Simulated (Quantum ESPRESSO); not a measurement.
# Bands by layer and vacuum level of monolayer T-ZrS2, strain +2 %, part 2 of 4

Aim: the bands that angle-resolved photoemission would see on monolayer T-ZrS2, strain +2 %, and the vacuum level.

Quantum ESPRESSO 7.5; DFT, PBEsol, plane waves, ultrasoft GBRV pseudopotentials, scalar-relativistic.

So far, gap on the k-mesh (eV): step 2 (relaxing the atoms) 1.27.

## (3) Self-consistent run

The self-consistent run comes first.

Input file scf.in:

```
&control
  calculation = 'scf'
  prefix = 'pes'
  outdir = './tmp'
  pseudo_dir = './pp'
  tprnfor = .true.
/
&system
  ibrav = 0
  nat = 3
  ntyp = 2
  ecutwfc = 40.0
  ecutrho = 200.0
  occupations = 'smearing'
  nbnd = 20
  smearing = 'fd'
  degauss = 0.00147
/
&electrons
  conv_thr = 1.8e-08
  mixing_beta = 0.3
  electron_maxstep = 120
  mixing_mode = 'local-TF'
/
ATOMIC_SPECIES
S 32.0600 s_pbesol_v1.4.uspp.F.UPF
Zr 91.2240 zr_pbesol_v1.uspp.F.UPF
CELL_PARAMETERS angstrom
 3.702598950 0.000000000 0.000000000
 -1.851299480 3.206543260 0.000000000
 0.000000000 0.000000000 17.915639650
ATOMIC_POSITIONS crystal
S 0.333333330 0.666666670 0.578636250
Zr 0.000000000 0.000000000 0.500000000
S 0.666666670 0.333333330 0.421363750
K_POINTS automatic
12 12 1 0 0 0
```

Started as:

```
$ OMP_NUM_THREADS=1 mpirun -n 4 pw.x -nk 4 -in scf.in > scf.out
```

What it wrote:

```text
[banner, memory and clock lines left out]
Program PWSCF v.7.5 starts

          URL

     Message from routine setup:
     using ibrav=0 with symmetry is DISCOURAGED, use correct ibrav instead

     G-vector sticks info

     bravais-lattice index     =            0
     lattice parameter (alat)  =       6.9969  a.u.
     unit-cell volume          =    1435.3992 (a.u.)^3
     number of atoms/cell      =            3
     number of atomic types    =            2
     number of electrons       =        24.00
     number of Kohn-Sham states=           20
     kinetic-energy cutoff     =      40.0000  Ry
     charge density cutoff     =     200.0000  Ry
     scf convergence threshold =      1.8E-08
     mixing beta               =       0.3000
     number of iterations used =            8  local-TF  mixing
     Exchange-correlation= SLA  PW   PSX  PSC
                           (   1   4  10   8   0   0   0)

     celldm(1)=   6.996898  celldm(2)=   0.000000  celldm(3)=   0.000000
     celldm(4)=   0.000000  celldm(5)=   0.000000  celldm(6)=   0.000000

     crystal axes: (cart. coord. in units of alat)
               a(1) = (   1.000000   0.000000   0.000000 )
               a(2) = (  -0.500000   0.866025   0.000000 )
               a(3) = (   0.000000   0.000000   4.838666 )

     reciprocal axes: (cart. coord. in units 2 pi/alat)
               b(1) = (  1.000000  0.577351 -0.000000 )
               b(2) = (  0.000000  1.154701  0.000000 )
               b(3) = (  0.000000 -0.000000  0.206669 )

     PseudoPot. # 1 for S  read from file:
     ./pp/s_pbesol_v1.4.uspp.F.UPF
     Pseudo is Ultrasoft + core correction, Zval =  6.0
     Generated by new atomic code, or converted to UPF format
     Using radial grid of  907 points,  6 beta functions with:
                l(1) =   0
                l(2) =   0
                l(3) =   1
                l(4) =   1
                l(5) =   2
                l(6) =   2
     Q(r) pseudized with  8 coefficients,  rinner =    1.300   1.300   1.300
                                                       1.300   1.300

     PseudoPot. # 2 for Zr read from file:
     ./pp/zr_pbesol_v1.uspp.F.UPF
     Pseudo is Ultrasoft + core correction, Zval = 12.0
     Generated by new atomic code, or converted to UPF format
     Using radial grid of  887 points,  6 beta functions with:
                l(1) =   0
                l(2) =   0
                l(3) =   1
                l(4) =   1
                l(5) =   2
                l(6) =   2
     Q(r) pseudized with  6 coefficients,  rinner =    1.200   1.200   1.200
                                                       1.200   1.200

     atomic species   valence    mass     pseudopotential
     S                 6.00    32.06000     S ( 1.00)
     Zr               12.00    91.22400     Zr( 1.00)

     12 Sym. Ops., with inversion, found

   Cartesian axes

     site n.     atom                  positions (alat units)
         1        S      tau(   1) = (  -0.0000000   0.5773500   2.7998275  )
         2        Zr     tau(   2) = (   0.0000000   0.0000000   2.4193330  )
         3        S      tau(   3) = (   0.5000000   0.2886750   2.0388385  )

     number of k points=    19  Fermi-Dirac smearing, width (Ry)=  0.0015
                       cart. coord. in units 2pi/alat
        k(    1) = (   0.0000000   0.0000000   0.0000000), wk =   0.0138889
        k(    2) = (   0.0000000   0.0962251   0.0000000), wk =   0.0833333
        k(    3) = (   0.0000000   0.1924502   0.0000000), wk =   0.0833333
        k(    4) = (   0.0000000   0.2886753   0.0000000), wk =   0.0833333
        k(    5) = (   0.0000000   0.3849004   0.0000000), wk =   0.0833333
        k(    6) = (   0.0000000   0.4811254   0.0000000), wk =   0.0833333
        k(    7) = (   0.0000000  -0.5773505   0.0000000), wk =   0.0416667
        k(    8) = (   0.0833333   0.1443376   0.0000000), wk =   0.0833333
        k(    9) = (   0.0833333   0.2405627   0.0000000), wk =   0.1666667
        k(   10) = (   0.0833333   0.3367878   0.0000000), wk =   0.1666667
        k(   11) = (   0.0833333   0.4330129   0.0000000), wk =   0.1666667
        k(   12) = (   0.0833333   0.5292380   0.0000000), wk =   0.1666667
        k(   13) = (   0.1666667   0.2886753   0.0000000), wk =   0.0833333
        k(   14) = (   0.1666667   0.3849004   0.0000000), wk =   0.1666667
        k(   15) = (   0.1666667   0.4811254   0.0000000), wk =   0.1666667
        k(   16) = (   0.1666667   0.5773505   0.0000000), wk =   0.0833333
        k(   17) = (   0.2500000   0.4330129   0.0000000), wk =   0.0833333
        k(   18) = (   0.2500000   0.5292380   0.0000000), wk =   0.1666667
        k(   19) = (   0.3333333   0.5773505   0.0000000), wk =   0.0277778

     Dense  grid:    68553 G-vectors     FFT dimensions: (  32,  32, 160)

     Smooth grid:    49043 G-vectors     FFT dimensions: (  30,  30, 144)

     Initial potential from superposition of free atoms

     starting charge      23.9980, renormalised to      24.0000

     negative rho (up, down):  6.121E-02 0.000E+00
     Starting wfcs are   21 randomized atomic wfcs

     per-process dynamical memory:    57.2 Mb

     Self-consistent Calculation

     iteration #  1     ecut=    40.00 Ry     beta= 0.30
     Davidson diagonalization with overlap
     ethr =  1.00E-02,  avg # of iterations =  5.3

     Threshold (ethr) on eigenvalues was too large:
     Diagonalizing with lowered threshold

     Davidson diagonalization with overlap
     ethr =  7.73E-04,  avg # of iterations =  1.6

     negative rho (up, down):  6.097E-02 0.000E+00

     total energy              =    -147.52432088 Ry
     estimated scf accuracy    <       0.19023651 Ry

     iteration #  2     ecut=    40.00 Ry     beta= 0.30
     Davidson diagonalization with overlap
     ethr =  7.93E-04,  avg # of iterations =  1.4

     negative rho (up, down):  6.154E-02 0.000E+00

     total energy              =    -147.47984368 Ry
     estimated scf accuracy    <       0.10573019 Ry

     iteration #  3     ecut=    40.00 Ry     beta= 0.30
     Davidson diagonalization with overlap
     ethr =  4.41E-04,  avg # of iterations =  5.4

     negative rho (up, down):  6.267E-02 0.000E+00

     total energy              =    -147.49629830 Ry
     estimated scf accuracy    <       0.01105130 Ry

     iteration #  4     ecut=    40.00 Ry     beta= 0.30
     Davidson diagonalization with overlap
     ethr =  4.60E-05,  avg # of iterations =  7.6

     negative rho (up, down):  6.389E-02 0.000E+00

     total energy              =    -147.49499480 Ry
[...]
Davidson diagonalization with overlap
     ethr =  5.04E-06,  avg # of iterations =  6.5

     negative rho (up, down):  6.338E-02 0.000E+00

     total energy              =    -147.49556722 Ry
     estimated scf accuracy    <       0.00088055 Ry

     iteration #  7     ecut=    40.00 Ry     beta= 0.30
     Davidson diagonalization with overlap
     ethr =  3.67E-06,  avg # of iterations =  7.6

     negative rho (up, down):  6.343E-02 0.000E+00

     total energy              =    -147.49578248 Ry
     estimated scf accuracy    <       0.00047669 Ry

     iteration #  8     ecut=    40.00 Ry     beta= 0.30
     Davidson diagonalization with overlap
     ethr =  1.99E-06,  avg # of iterations =  3.8

     negative rho (up, down):  6.539E-02 0.000E+00

     total energy              =    -147.49549073 Ry
     estimated scf accuracy    <       0.00099637 Ry

     iteration #  9     ecut=    40.00 Ry     beta= 0.30
     Davidson diagonalization with overlap
     ethr =  1.99E-06,  avg # of iterations =  6.9

     negative rho (up, down):  6.411E-02 0.000E+00

     total energy              =    -147.49568910 Ry
     estimated scf accuracy    <       0.00007852 Ry

     iteration # 10     ecut=    40.00 Ry     beta= 0.30
     Davidson diagonalization with overlap
     ethr =  3.27E-07,  avg # of iterations =  7.0

     negative rho (up, down):  6.391E-02 0.000E+00

     total energy              =    -147.49568119 Ry
     estimated scf accuracy    <       0.00010907 Ry

     iteration # 11     ecut=    40.00 Ry     beta= 0.30
     Davidson diagonalization with overlap
     ethr =  3.27E-07,  avg # of iterations =  6.3

     negative rho (up, down):  6.353E-02 0.000E+00

     total energy              =    -147.49569397 Ry
     estimated scf accuracy    <       0.00000190 Ry

     iteration # 12     ecut=    40.00 Ry     beta= 0.30
     Davidson diagonalization with overlap
     ethr =  7.92E-09,  avg # of iterations =  5.7

     negative rho (up, down):  6.357E-02 0.000E+00

     total energy              =    -147.49569617 Ry
     estimated scf accuracy    <       0.00000065 Ry

     iteration # 13     ecut=    40.00 Ry     beta= 0.30
     Davidson diagonalization with overlap
     ethr =  2.72E-09,  avg # of iterations =  3.4

     negative rho (up, down):  6.358E-02 0.000E+00

     total energy              =    -147.49569637 Ry
     estimated scf accuracy    <       0.00000014 Ry

     iteration # 14     ecut=    40.00 Ry     beta= 0.30
     Davidson diagonalization with overlap
     ethr =  5.95E-10,  avg # of iterations =  1.8

     negative rho (up, down):  6.359E-02 0.000E+00

     total energy              =    -147.49569638 Ry
     estimated scf accuracy    <       0.00000003 Ry

     iteration # 15     ecut=    40.00 Ry     beta= 0.30
     Davidson diagonalization with overlap
     ethr =  1.08E-10,  avg # of iterations =  2.9

     negative rho (up, down):  6.358E-02 0.000E+00

     End of self-consistent calculation

          k = 0.0000 0.0000 0.0000 (  6051 PWs)   bands (ev):

   -50.9500 -29.0488 -28.8991 -28.8991 -14.5756 -13.3339  -5.8617  -4.9501
    -4.9501  -2.9313  -2.2234  -2.2234  -0.5748  -0.5748   0.5265   3.1939
     3.1939   3.3555   3.8173   4.0951

          k = 0.0000 0.0962 0.0000 (  6069 PWs)   bands (ev):

   -50.9489 -29.0452 -28.9162 -28.9027 -14.5045 -13.3489  -5.7773  -5.0739
    -4.9038  -2.7848  -2.6755  -2.4296  -0.4886  -0.3221   0.6246   2.7661
     3.1326   3.5534   4.0852   4.4441

          k = 0.0000 0.1925 0.0000 (  6094 PWs)   bands (ev):

   -50.9457 -29.0354 -28.9626 -28.9127 -14.3067 -13.3881  -5.5559  -5.2842
    -4.7865  -3.5939  -2.8013  -2.5224  -0.5083   0.1681   0.8582   2.3409
     3.0374   4.0202   4.4808   4.8415

          k = 0.0000 0.2887 0.0000 (  6114 PWs)   bands (ev):

   -50.9414 -29.0292 -29.0178 -28.9262 -14.0332 -13.4298  -5.5444  -5.1816
    -4.6618  -4.4083  -3.0917  -2.5370  -0.6515   0.6056   1.0887   2.3951
     3.0566   4.5495   4.9224   5.3480

          k = 0.0000 0.3849 0.0000 (  6130 PWs)   bands (ev):

   -50.9371 -29.0876 -29.0073 -28.9397 -13.7971 -13.4112  -5.8402  -5.1491
    -4.6044  -4.4981  -3.2130  -2.8603  -0.7979   0.8864   1.2383   2.9790
     3.2244   4.5939   5.4162   5.7140

          k = 0.0000 0.4811 0.0000 (  6114 PWs)   bands (ev):

   -50.9339 -29.1320 -28.9974 -28.9495 -13.7237 -13.2780  -6.2648  -5.0358
    -4.6151  -4.3007  -3.2087  -3.1918  -0.9015   1.0358   1.3006   3.4208
     3.7712   4.3006   5.1937   6.2337

          k = 0.0000-0.5774 0.0000 (  6148 PWs)   bands (ev):

   -50.9327 -29.1482 -28.9938 -28.9531 -13.7198 -13.2008  -6.4419  -4.8938
    -4.6293  -4.3287  -3.2708  -3.1903  -0.9434   1.0853   1.3074   3.5048
     4.1572   4.2248   5.0262   6.3329

          k = 0.0833 0.1443 0.0000 (  6091 PWs)   bands (ev):

   -50.9467 -29.0384 -28.9471 -28.9104 -14.3697 -13.3763  -5.6175  -5.2358
    -4.8319  -3.2682  -2.8129  -2.5631  -0.2286  -0.2134   0.8121   2.4821
     2.9290   3.9091   4.3635   4.7489

          k = 0.0833 0.2406 0.0000 (  6114 PWs)   bands (ev):

[...]
2.7799   4.4084   4.8052   5.2680

          k = 0.0833 0.3368 0.0000 (  6135 PWs)   bands (ev):

[...]
3.0146   4.9195   5.2383   5.7561

          k = 0.0833 0.4330 0.0000 (  6147 PWs)   bands (ev):

[...]
3.5790   4.7880   5.5930   5.8639

          k = 0.0833 0.5292 0.0000 (  6140 PWs)   bands (ev):

[...]
4.0810   4.5567   5.2276   6.5500

          k = 0.1667 0.2887 0.0000 (  6139 PWs)   bands (ev):

[...]
2.8653   4.9230   5.2732   5.8252

          k = 0.1667 0.3849 0.0000 (  6147 PWs)   bands (ev):

[...]
3.4569   5.4232   5.6715   6.2336

          k = 0.1667 0.4811 0.0000 (  6148 PWs)   bands (ev):

[...]
3.8684   5.2786   5.8239   6.3015

          k = 0.1667 0.5774 0.0000 (  6165 PWs)   bands (ev):

   -50.9317 -29.1261 -28.9933 -28.9910 -13.6008 -13.2640  -6.1337  -5.2508
    -4.3734  -4.2669  -3.9285  -3.3480  -0.3296   1.0566   1.0735   2.9417
     3.9160   5.1965   5.7092   6.9096

          k = 0.2500 0.4330 0.0000 (  6155 PWs)   bands (ev):

   -50.9327 -29.0997 -29.0053 -28.9918 -13.4842 -13.4546  -5.7226  -5.4037
    -4.6400  -4.1590  -4.1347  -3.1830   0.0376   0.6412   1.1623   2.6097
     3.7761   5.8251   6.0117   6.4704

          k = 0.2500 0.5292 0.0000 (  6151 PWs)   bands (ev):

   -50.9312 -29.1014 -29.0285 -28.9893 -13.4884 -13.3445  -5.7805  -5.3863
    -4.8307  -4.0922  -3.9864  -3.4679  -0.0132   0.8781   1.0897   2.8210
     3.6188   5.9645   6.3450   6.6089

          k = 0.3333 0.5774 0.0000 (  6135 PWs)   bands (ev):

   -50.9306 -29.0700 -29.0700 -28.9878 -13.3979 -13.3979  -5.4296  -5.4296
    -5.3033  -3.9208  -3.9208  -3.6825   0.0442   0.9925   0.9925   3.1368
     3.1368   6.5417   6.8475   6.8477

     the Fermi energy is    -1.5383 ev

!    total energy              =    -147.49569639 Ry
     estimated scf accuracy    <          1.1E-09 Ry
     smearing contrib. (-TS)   =      -0.00000000 Ry
     internal energy E=F+TS    =    -147.49569639 Ry

     The total energy is F=E-TS. E is the sum of the following terms:
     one-electron contribution =    -610.64692414 Ry
     hartree contribution      =     305.51190935 Ry
     xc contribution           =     -34.35308630 Ry
     ewald contribution        =     191.99240471 Ry

     convergence has been achieved in  15 iterations

     negative rho (up, down):  6.358E-02 0.000E+00

     Forces acting on atoms (cartesian axes, Ry/au):

     atom    1 type  1   force =     0.00000000    0.00000000    0.00185096
     atom    2 type  2   force =     0.00000000   -0.00000000    0.00000000
     atom    3 type  1   force =     0.00000000    0.00000000   -0.00185096

     Total force =     0.002618     Total SCF correction =     0.000092

     XML data file, charge density, pseudopotentials, collected wavefunctions

                                        0.00s GPU  (     503 calls)
```

Run time: 27 s. Hardware: 4 MPI ranks of Intel Xeon Platinum 8488C (Sapphire Rapids), shared host; 1.8 min of CPU time.

Numbers from this step:

| Property | Result |
| --- | --- |
| free energy | -2006.7812 eV |
| Fermi energy | -1.538 eV |
| gap on the k-mesh | 1.280 eV |

## (4) Planar potential and vacuum level

pp.x writes the bare plus Hartree potential and average.x takes its planar mean, whose flat part in the vacuum is the vacuum level.

Input file pp.in:

```
&inputpp
  prefix = 'pes'
  outdir = './tmp'
  filplot = 'v.dat'
  plot_num = 11
/
```

Input file average.in:

```
1
v.dat
1.0
400
3
3.779
```

Started as:

```
$ OMP_NUM_THREADS=1 pp.x -in pp.in > pp.out
$ OMP_NUM_THREADS=1 average.x < average.in > average.out
```

What it wrote:

```text
[banner, memory and clock lines left out]
Program POST-PROC v.7.5 starts

          URL

     ./tmp/pes.save/

     IMPORTANT: XC functional enforced from input :
     Exchange-correlation= PBESOL
                           (   1   4  10   8   0   0   0)
     Any further DFT definition will be discarded
     Please, verify this is what you really want

     G-vector sticks info

     negative rho (up, down):  6.358E-02 0.000E+00

     Calling punch_plot, plot_num =  11
     Writing data to file  v.dat
     Message from routine chdens:
     namelist plot not found or invalid, exiting
```

Elapsed: 3.4 s, on 1 MPI rank.

Numbers from this step:

```yaml
ionisation_potential_upper_face: 6.509 eV
upper_vacuum_level_less_the_lowest_empty_level_kohn_sham_affinity: 5.229 eV
ionisation_potential_lower_face: 6.509 eV
```

From the valence-band maximum. Planar mean, electrostatic potential against z:

z (Å), planar mean, electrostatic potential (eV) and a bar from the least value:
```
      0.0        6.5 ##############################
      0.5        6.5 ##############################
      1.0        6.5 ##############################
      1.5        6.5 ##############################
      2.0        6.5 ##############################
      2.5        6.5 ##############################
      3.0        6.5 ##############################
      3.5        6.5 ##############################
      4.0        6.5 ##############################
      4.5        6.5 ##############################
      5.0        6.5 ##############################
      5.5        6.5 ##############################
      6.0        6.2 ##############################
      6.5        5.1 ############################
      7.0       -0.2 ######################
      7.5       -8.5 ############
      8.0       -6.5 ###############
      8.5      -11.2 #########
      9.0      -19.2 
      9.5       -9.2 ############
     10.0       -7.2 ##############
     10.5       -7.7 #############
     11.0        1.3 ########################
     11.5        5.4 #############################
     12.0        6.3 ##############################
     12.5        6.5 ##############################
     13.0        6.5 ##############################
     13.5        6.5 ##############################
     14.0        6.5 ##############################
     14.5        6.5 ##############################
     15.0        6.5 ##############################
     15.5        6.5 ##############################
     16.0        6.5 ##############################
     16.5        6.5 ##############################
     17.0        6.5 ##############################
     17.5        6.5 ##############################
```

[end of part 2 of 4]

[Logs are printed without paths, hosts, clocks, repeated set-up lines and the standing remarks that a program may print on its own settings, such as how far it seeks lower states.]

[Hosts, paths, dates, database ids (printed as entryN), source tags and the programs' standing remarks are cut or masked in the printed files.]

[Maps of the electrostatic potential energy from the unnamed code leave out the sawtooth potential of an applied field or a dipole correction, so their vacuum need not be flat; work functions include it.]
